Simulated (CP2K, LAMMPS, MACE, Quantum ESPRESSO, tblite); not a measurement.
# Bulk modulus two ways: glassy 68SiO2-14MgO-11ZnO-7BaO (mol %) (75 atoms), QE, PBE

The cell holds 75 atoms (19 Si, 4 Mg, 3 Zn, 2 Ba and 47 O). Recipe: 75 atoms (19 Si, 4 Mg, 3 Zn, 2 Ba, 47 O) placed at random at 2.67 g/cm³, melted at 4000 K for 10 ps at fixed volume with the Morse and Coulomb pair potential with partial charges (Pedone, Malavasi, Menziani, Cormack and Segre, J. Phys. Chem. B 110, 11780 (2006)). Quenched from 4000 K to 300 K at 25 K/ps and fixed volume, held 5 ps, then minimised at fixed cell. Then the atoms were relaxed with MACE MPA-0 medium in the fixed cell.

Calculated with Quantum ESPRESSO 7.5: PBE; plane waves, SSSP efficiency, 60/480 Ry; k-points Γ. The cell is scaled evenly by ±3 % in volume, and MACE MPA-0 medium relaxes the atoms at each volume before the single point.

```
volume (Å³/atom)  energy less the middle row's (meV/atom)  pressure (GPa)
          14.910                                   -3.340          -0.748
          15.371                                    0.000          -2.038
          15.832                                    5.886          -3.031
```

**Question.** Find the bulk modulus at the middle volume from the pressures and from the energies, and check the printed pressure against the slope of the energy (1 meV/Å³ = 0.16022 GPa).

Worked:

The step is h = 0.4611 Å³. From pressures: B = −V dP/dV = 15.371 × (-0.748 − (-3.031)) / (2 × 0.4611) = 38.0 GPa.

From energies: B = V d²E/dV² = 15.371 × (-3.340 + (5.886)) / 0.4611² = 184.1 meV/Å³ = 29.5 GPa.

Slope: P = −dE/dV = −(5.886 − (-3.340)) / (2 × 0.4611) = -10.0 meV/Å³ = -1.60 GPa, against -2.04 GPa printed.

The modulus from energies lies 22 % under that from pressures.

A central difference over ±3 % overstates P by about B(1 + B′)(0.03)²/6, some 0.03 GPa for B′ = 4, which is small against the gap found. The atoms follow MACE MPA-0 medium, so this level's forces do work along the path, which enters the energies but not the printed pressures. A stress printed at a finite cutoff holds the number of plane waves fixed and tends to come out low, which is the sign found here.

Limits: three points, a static cell at zero temperature, the cell shape held; the modulus is that at -2.0 GPa, not at zero pressure.

Measured cost of this study's runs, whether or not they are used above (Ba2Mg4Zn3Si19O47, 75 atoms), on shared hosts:

| program | run | level | k-mesh | hardware | runs | wall time |
| --- | --- | --- | --- | --- | --- | --- |
| Quantum ESPRESSO's pw.x | SCF | PBE | 1×1×1 | 4 MPI ranks of Arm Neoverse V1 | 3 | 3.6 to 3.8 min each |

[Logs are printed without paths, hosts, clocks, repeated set-up lines and the standing remarks that a program may print on its own settings, such as how far it seeks lower states.]

[Hosts, paths, dates, database ids (printed as entryN), source tags and the programs' standing remarks are cut or masked in the printed files.]
